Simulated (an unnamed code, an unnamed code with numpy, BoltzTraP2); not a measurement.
# How the level of theory moves the band edges of GaN, part 2 of 2

Aim: how much do the gap and the masses of GaN depend on the level of theory, and what does each level cost?

unnamed code; DFT PBEsol, scalar-relativistic, plane waves, PAW (the session's first sound run).

So far, gap on the ground-state mesh (eV): step 2 (the cell as tabulated, PBEsol) 1.92; step 5 (effective masses, PBE with spin–orbit coupling, PBE spin-orbit) 1.98; step 6 (self-consistent run, BLYP) 2.08; step 7 (curvature at the band edges, BLYP) 2.08; step 8 (self-consistent run, r2SCAN) 2.40.

The database entry behind the starting cell differs from later determinations by our own check (about 0.3 % short, ideal inner coordinate), so it need not match the best structure at ambient conditions.

**9. Effective masses, r2SCAN**

Level of this step: DFT r2SCAN, scalar-relativistic, plane waves, PAW (unnamed code).

Against step 7, at the same geometry, the functional and the cutoff change.

The input, input.yaml:

```yaml
crystal:
  lattice:
    - [3.1800001247, 0.0, 0.0]
    - [-1.5900000623, 2.753960892, 0.0]
    - [0.0, 0.0, 5.166]
  atoms:
    - { symbol: Ga, position: [0.3333333333, 0.6666666667, -0.0010513038] }
    - { symbol: Ga, position: [0.6666666667, 0.3333333333, 0.4989486962] }
    - { symbol: "N", position: [0.3333333333, 0.6666666667, 0.3760513038] }
    - { symbol: "N", position: [0.6666666667, 0.3333333333, 0.8760513038] }
kpoints:
  mp_grid: { grid: [12, 12, 6] }
hamiltonian:
  xc: r2scan
scf:
  occupations: { method: gaussian, width: 0.01 }
  n_extra_bands: 10
output:
  eigenvalues: true
  eigenstates:
    kpoints:
      - [0.0, 0.0, 0.0]
      - [0.004048902, -0.002024451, 0.0]
      - [0.0, 0.003506452, 0.0]
      - [0.0, 0.0, 0.006577555]
      - [0.002863006, 0.001047933, 0.0]
      - [0.002863006, -0.003910939, 0.0]
      - [0.002863006, -0.001431503, 0.004651034]
      - [0.002863006, -0.001431503, -0.004651034]
      [... 98 more points cut here ...]
checkpoint:
  read: start.run
  write: ck
  compress: false
  write_wavefunctions: false
  write_every: 100000
```

The cutoff isn't typed and follows the default for these files.

The run is started by

```
dft run input.yaml --threads 4 --pin off --max-ram 9216MiB --backend cpu --events-out ev --progress --plain --runs-dir out
```

Numbers of over 12 decimals in the logs are rounded to 6 here.

Output:

```text
[...]
Crystal: 4 atoms, lattice volume = 45.242 Å³
Basis set: ecut = 500 eV, 1129 PW (Γ), exchange–correlation on 96×96×160 points (64 copies of the dense FFT grid, shifted against one another)
Bands: 28, of which v1, the nominal top of the filled ones, is band 18 counted from 1 (17 counted from 0)
Symmetry: 12 space group operations
[...]
k-points: 76 of 864 (time reversal used)
[...]
--- Band table (eV; the first three rows and the last of 76) ---
  k-point 0: bands = [... 14 lower, 8.4825, 9.5407, 9.5640, 9.5640, 11.9606, 14.4134, 19.5913, 20.1784, ... 6 higher]
  k-point 1: bands = [... 14 lower, 8.5517, 8.7433, 9.4884, 9.4884, 12.6303, 14.4687, 19.3819, 20.2066, ... 6 higher]
  k-point 2: bands = [... 14 lower, 8.7431, 8.7431, 9.2840, 9.2840, 13.6699, 14.5528, 18.9494, 19.3852, ... 6 higher]
  k-point 75: bands = [... 14 lower, 5.2411, 5.2411, 8.0446, 8.0446, 16.6540, 16.6540, 17.4763, 17.4763, ... 6 higher]
[key lines of the parts left out:]
SCF converged after 2 iterations
Free energy (F): -8352.773469 eV
Fermi energy:    10.762317 eV
```

The job ended after 7.3 s (4 threads of Arm Neoverse V2, shared host; peak memory 0.5 GiB; 28 s of CPU time).

Numbers from this step:

- gap: 2.397 eV
- least direct gap at the extrema: 2.397 eV

Principal masses from central differences at 0.008 and 0.03 1/Å; none where several bands meet, where no mass tensor could be fitted or where the gap at the point is too small for a parabola. Band extrema:

| band | point | k1 | k2 | k3 | valleys in the zone | degeneracy | E - E_VBM (eV) | direct gap there (eV) | m1 (m_e) | m2 (m_e) | m3 (m_e) | DOS mass of one valley (m_e) | conductivity mass (m_e) | non-parabolicity (1/eV) |
| --- | --- | --- | --- | --- | --- | --- | --- | --- | --- | --- | --- | --- | --- | --- |
| conduction | Γ | 0 | 0 | 0 | 1 | 1 | 2.397 | 2.397 | 0.173 | 0.19 | 0.19 | 0.184 | 0.184 | - |
| valence | Γ | 0 | 0 | 0 | 1 | 2 | 0 | 2.397 | - | - | - | - | - | - |

The gap goes from 1.92 eV at the first level to 2.40 eV.

**10. Ground state, PBE**

The same cell under PBE, so that only the level of theory changes.

This step: DFT PBE, scalar-relativistic, plane waves, PAW (unnamed code).

input.yaml, the sections that differ from step 9:

```yaml
hamiltonian:
  xc: pbe
scf:
  occupations: { method: gaussian, width: 0.01 }
output:
  forces: true
  stress: true
  eigenvalues: true
  populations: true
# crystal, kpoints: as in step 9
# checkpoint: removed
```

Output:

```text
[...]
Crystal: 4 atoms, lattice volume = 45.242 Å³
Basis set: ecut = 420 eV, 881 PW (Γ), exchange–correlation on 48×48×72 points (8 copies of the dense FFT grid, shifted against one another)
Bands: 22, of which v1, the nominal top of the filled ones, is band 18 counted from 1 (17 counted from 0)
Symmetry: 12 space group operations
[...]
k-points: 76 of 864 (time reversal used)
[...]
k-point 2: bands = [... 14 lower, 9.0427, 9.0427, 9.5681, 9.5681, 13.4906, 14.2854, 18.5105, 18.9503]
  k-point 75: bands = [... 14 lower, 5.6085, 5.6085, 8.3663, 8.3663, 16.3353, 16.3353, 17.2073, 17.2073]
--- Löwdin populations: 4 sites ---
  site symbol       q [e]
     0     Ga     12.2242
     1     Ga     12.2242
     2      N      5.7388
     3      N      5.7388
  spilling = 0.002055 (of n_electrons = 36.000000)
[key lines of the parts left out:]
SCF converged after 6 iterations
Free energy (F): -8335.797891 eV
Fermi energy:    10.829783 eV
P = ⅓ Tr σ = 7.2917 GPa (72.917 kbar)
```

Elapsed: 2 s, on 4 threads; peak memory 0.4 GiB.

This step gave:

```yaml
free_energy: -8335.7979 eV
pressure: 7.292 GPa
energy_per_atom: -2083.9495 eV
gap_on_the_ground_state_mesh: 1.978 eV
direct_gap_on_the_ground_state_mesh: 1.978 eV
```

Against step 8 (now PBE and cutoff 420 eV), the gap on the ground-state mesh goes from 2.40 to 1.98 eV and the pressure goes from 1.07 GPa to 7.29 GPa.

**11. Effective masses, PBE**

The geometry of step 9 again, with the functional and the cutoff changed.

input.yaml, the sections that differ from step 10:

```yaml
scf:
  occupations: { method: gaussian, width: 0.01 }
  n_extra_bands: 10
output:
  eigenvalues: true
  eigenstates:
    kpoints:
      - [0.0, 0.0, 0.0]
      - [0.004048902, -0.002024451, 0.0]
      - [0.0, 0.003506452, 0.0]
      - [0.0, 0.0, 0.006577555]
      - [0.002863006, 0.001047933, 0.0]
      - [0.002863006, -0.003910939, 0.0]
      - [0.002863006, -0.001431503, 0.004651034]
      - [0.002863006, -0.001431503, -0.004651034]
      [... 98 more points cut here ...]
checkpoint:
  read: start.run
  write: ck
  compress: false
  write_wavefunctions: false
  write_every: 100000
# crystal, kpoints, hamiltonian: as in step 10
```

Output:

```text
[...]
Crystal: 4 atoms, lattice volume = 45.242 Å³
Basis set: ecut = 420 eV, 881 PW (Γ)
Bands: 28, of which v1, the nominal top of the filled ones, is band 18 counted from 1 (17 counted from 0)
Symmetry: 12 space group operations
[...]
k-points: 76 of 864 (time reversal used)
[...]
--- Band table (eV; the first three rows and the last of 76) ---
  k-point 0: bands = [... 14 lower, 8.7901, 9.8162, 9.8409, 9.8409, 11.8188, 14.1354, 19.1114, 19.7804, ... 6 higher]
  k-point 1: bands = [... 14 lower, 8.8574, 9.0099, 9.7675, 9.7675, 12.4959, 14.1919, 18.9160, 19.8113, ... 6 higher]
  k-point 2: bands = [... 14 lower, 9.0427, 9.0427, 9.5682, 9.5682, 13.4906, 14.2855, 18.5105, 18.9503, ... 6 higher]
  k-point 75: bands = [... 14 lower, 5.6085, 5.6085, 8.3664, 8.3664, 16.3353, 16.3353, 17.2074, 17.2074, ... 6 higher]
[key lines of the parts left out:]
SCF converged after 6 iterations
Free energy (F): -8335.797880 eV
Fermi energy:    10.829843 eV
```

Wall time 4.1 s (4 threads); peak memory 0.41 GiB; 16 s of CPU time.

Numbers from this step:

* gap: 1.978 eV
* least direct gap at the extrema: 1.978 eV

Principal masses from central differences at 0.008 and 0.03 1/Å; none where several bands meet, where no mass tensor could be fitted or where the gap at the point is too small for a parabola. Band extrema:

| band | point | k1 | k2 | k3 | valleys in the zone | degeneracy | E - E_VBM (eV) | direct gap there (eV) | m1 (m_e) | m2 (m_e) | m3 (m_e) | DOS mass of one valley (m_e) | conductivity mass (m_e) | non-parabolicity (1/eV) |
| --- | --- | --- | --- | --- | --- | --- | --- | --- | --- | --- | --- | --- | --- | --- |
| conduction | Γ | 0 | 0 | 0 | 1 | 1 | 1.978 | 1.978 | 0.162 | 0.179 | 0.179 | 0.173 | 0.173 | - |
| valence | Γ | 0 | 0 | 0 | 1 | 2 | 0 | 1.978 | - | - | - | - | - | - |

The gap goes from 1.92 eV at the first level to 1.98 eV.

**12. Self-consistent run, LDA**

This step: DFT LDA, scalar-relativistic, plane waves, PAW (unnamed code).

input.yaml, the sections that differ from step 11:

```yaml
hamiltonian:
  xc: lda
scf:
  occupations: { method: gaussian, width: 0.01 }
output:
  forces: true
  stress: true
  eigenvalues: true
  populations: true
  write_density: true
  write_potential: true
  elf: true
  volumetric_format: npy
# crystal, kpoints: as in step 11
# checkpoint: removed
```

Output:

```text
[...]
Crystal: 4 atoms, lattice volume = 45.242 Å³
Basis set: ecut = 420 eV, 881 PW (Γ)
Bands: 22, of which v1, the nominal top of the filled ones, is band 18 counted from 1 (17 counted from 0)
Symmetry: 12 space group operations
[...]
k-points: 76 of 864 (time reversal used)
[...]
k-point 2: bands = [... 14 lower, 8.6622, 8.6622, 9.1938, 9.1938, 13.0904, 13.8243, 17.9852, 18.3921]
  k-point 75: bands = [... 14 lower, 5.1806, 5.1806, 7.9785, 7.9785, 15.8466, 15.8466, 16.6937, 16.6937]
--- Löwdin populations: 4 sites ---
  site symbol       q [e]
     0     Ga     12.2658
     1     Ga     12.2658
     2      N      5.6975
     3      N      5.6975
  spilling = 0.002037 (of n_electrons = 36.000000)
[key lines of the parts left out:]
SCF converged after 6 iterations
Free energy (F): -8164.174263 eV
Fermi energy:    10.463456 eV
P = ⅓ Tr σ = -4.4614 GPa (-44.614 kbar)
```

Wall time 2.1 s (4 threads); peak memory 0.4 GiB; 7.8 s of CPU time.

This step gave:

```yaml
free_energy: -8164.1743 eV
pressure: -4.461 GPa
energy_per_atom: -2041.0436 eV
gap_on_the_ground_state_mesh: 1.986 eV
direct_gap_on_the_ground_state_mesh: 1.986 eV
```

For the gap on the ground-state mesh, step 6 gave 2.08 eV; this run, with LDA, gives 1.99 eV.

**13. Curvature at the band edges, LDA**

Against step 11, at the same geometry, the functional changes.

input.yaml, the sections that differ from step 12:

```yaml
scf:
  occupations: { method: gaussian, width: 0.01 }
  n_extra_bands: 10
output:
  eigenvalues: true
  eigenstates:
    kpoints:
      - [0.0, 0.0, 0.0]
      - [0.004048902, -0.002024451, 0.0]
      - [0.0, 0.003506452, 0.0]
      - [0.0, 0.0, 0.006577555]
      - [0.002863006, 0.001047933, 0.0]
      - [0.002863006, -0.003910939, 0.0]
      - [0.002863006, -0.001431503, 0.004651034]
      - [0.002863006, -0.001431503, -0.004651034]
      [... 98 more points cut here ...]
checkpoint:
  read: start.run
  write: ck
  compress: false
  write_wavefunctions: false
  write_every: 100000
# crystal, kpoints, hamiltonian: as in step 12
```

Output:

```text
[...]
Crystal: 4 atoms, lattice volume = 45.242 Å³
Basis set: ecut = 420 eV, 881 PW (Γ)
Bands: 28, of which v1, the nominal top of the filled ones, is band 18 counted from 1 (17 counted from 0)
Symmetry: 12 space group operations
[...]
k-points: 76 of 864 (time reversal used)
[...]
--- Band table (eV; the first three rows and the last of 76) ---
  k-point 0: bands = [... 14 lower, 8.4072, 9.4437, 9.4702, 9.4702, 11.4566, 13.6574, 18.5873, 19.2201, ... 6 higher]
  k-point 1: bands = [... 14 lower, 8.4751, 8.6436, 9.3958, 9.3958, 12.1193, 13.7171, 18.3933, 19.2542, ... 6 higher]
  k-point 2: bands = [... 14 lower, 8.6621, 8.6621, 9.1937, 9.1937, 13.0903, 13.8243, 17.9851, 18.3921, ... 6 higher]
  k-point 75: bands = [... 14 lower, 5.1806, 5.1806, 7.9785, 7.9785, 15.8466, 15.8466, 16.6937, 16.6937, ... 6 higher]
[key lines of the parts left out:]
SCF converged after 2 iterations
Free energy (F): -8164.174263 eV
Fermi energy:    10.463412 eV
```

Wall time 3.9 s (4 threads); peak memory 0.4 GiB.

This step gave:

| Item | Value |
| --- | --- |
| gap | 1.986 eV |
| least direct gap at the extrema | 1.986 eV |

Principal masses from central differences at 0.008 and 0.03 1/Å; none where several bands meet, where no mass tensor could be fitted or where the gap at the point is too small for a parabola. Band extrema:

| band | point | k1 | k2 | k3 | valleys in the zone | degeneracy | E - E_VBM (eV) | direct gap there (eV) | m1 (m_e) | m2 (m_e) | m3 (m_e) | DOS mass of one valley (m_e) | conductivity mass (m_e) | non-parabolicity (1/eV) |
| --- | --- | --- | --- | --- | --- | --- | --- | --- | --- | --- | --- | --- | --- | --- |
| conduction | Γ | 0 | 0 | 0 | 1 | 1 | 1.986 | 1.986 | 0.166 | 0.184 | 0.184 | 0.178 | 0.178 | - |
| valence | Γ | 0 | 0 | 0 | 1 | 2 | 0 | 1.986 | - | - | - | - | - | - |

The gap goes from 1.92 eV at the first level to 1.99 eV.

**14. The levels side by side**

This step: a comparison of the levels above (unnamed code with numpy post-processing).

Conductivity masses. Electrons: from the curvature at the edge. Holes: thermal values at 300 K, over all valleys and branches. CPU times add up the ground-state, band and mass runs of each level on shared hosts; where the first level's ground state is a relaxation, they do not compare like with like.

| level | gap (eV) | VBM | CBM | electron conductivity mass (mₑ) | hole conductivity mass (mₑ) | CPU (s) |
| --- | --- | --- | --- | --- | --- | --- |
| PBEsol, PAW | 1.921 | Γ | Γ | 0.17 | 1.57 | 89 |
| PBE, spin-orbit coupling, PAW | 1.975 | Γ | Γ | 0.173 | 1.6 | 294 |
| BLYP, PAW | 2.080 | Γ | Γ | 0.182 | 1.6 | 63 |
| r2SCAN, PAW | 2.397 | Γ | Γ | 0.184 | 1.53 | 94 |
| PBE, PAW | 1.978 | Γ | Γ | 0.173 | 1.58 | 68 |
| LDA, PAW | 1.986 | Γ | Γ | 0.178 | 1.56 | 64 |

**15. Results**

```
PBEsol, PAW                   : gap 1.92 eV, Γ to Γ, electron conductivity mass 0.17 mₑ
PBE, spin-orbit coupling, PAW : gap 1.98 eV, Γ to Γ, electron conductivity mass 0.173 mₑ
BLYP, PAW                     : gap 2.08 eV, Γ to Γ, electron conductivity mass 0.182 mₑ
r2SCAN, PAW                   : gap 2.40 eV, Γ to Γ, electron conductivity mass 0.184 mₑ
PBE, PAW                      : gap 1.98 eV, Γ to Γ, electron conductivity mass 0.173 mₑ
LDA, PAW                      : gap 1.99 eV, Γ to Γ, electron conductivity mass 0.178 mₑ
```

In words: The electron mass moves less than the gap (0.17 to 0.18 mₑ), so the choice among these levels matters little for it. At the common cell the levels leave pressures from -4.5 to 13.0 GPa; each relaxed on its own would give another gap. Spin–orbit coupling changes the gap by 0.00 eV. The widest gap comes from a level without spin–orbit coupling, which acts on the edges that have heavy-atom p or d character. Every level here is semilocal, and such functionals tend to give gaps that are too small, so their spread is no measure of the error. All levels share one cell, so the differences come from the level of theory, with the cutoffs and files that go with it.

Comparison with the measured values:

| quantity | measured | PBEsol | PBE spin-orbit | BLYP | r2SCAN | PBE | LDA |
| --- | --- | --- | --- | --- | --- | --- | --- |
| band gap (least gap) (eV) | 3.51 | 1.92 (-1.59 eV) | 1.98 (-1.53 eV) | 2.08 (-1.43 eV) | 2.40 (-1.11 eV) | 1.98 (-1.53 eV) | 1.99 (-1.52 eV) |
| effective mass (band mass at the minimum) (m_e) | 0.2 | 0.17 (-15.0 %) | - | - | - | - | - |

Cost of the run behind each value, in core time: PBEsol 18 s, PBE spin-orbit 92 s, BLYP 16 s, r2SCAN 29 s, PBE 17 s, LDA 16 s.

Measured values from arxiv:1708.04036 (2017) and pmc:6823545 (2019).

**Verdict.** For the band gap, of the levels listed nearest comes r2SCAN (-1.11 eV, a clear miss) and farthest PBEsol (-1.59 eV, a clear miss). Local and semilocal functionals usually give gaps below the measured ones. Zero-point and thermal motion shift the measured gap. The effective mass is off by -15.0 %: fair agreement.

[Launcher and loader lines and one remark on files are left out of these logs.]

[Logs are printed without paths, hosts, clocks, repeated set-up lines and the standing remarks that a program may print on its own settings, such as how far it seeks lower states.]

[Hosts, paths, dates, database ids (printed as entryN), source tags and the programs' standing remarks are cut or masked in the printed files.]
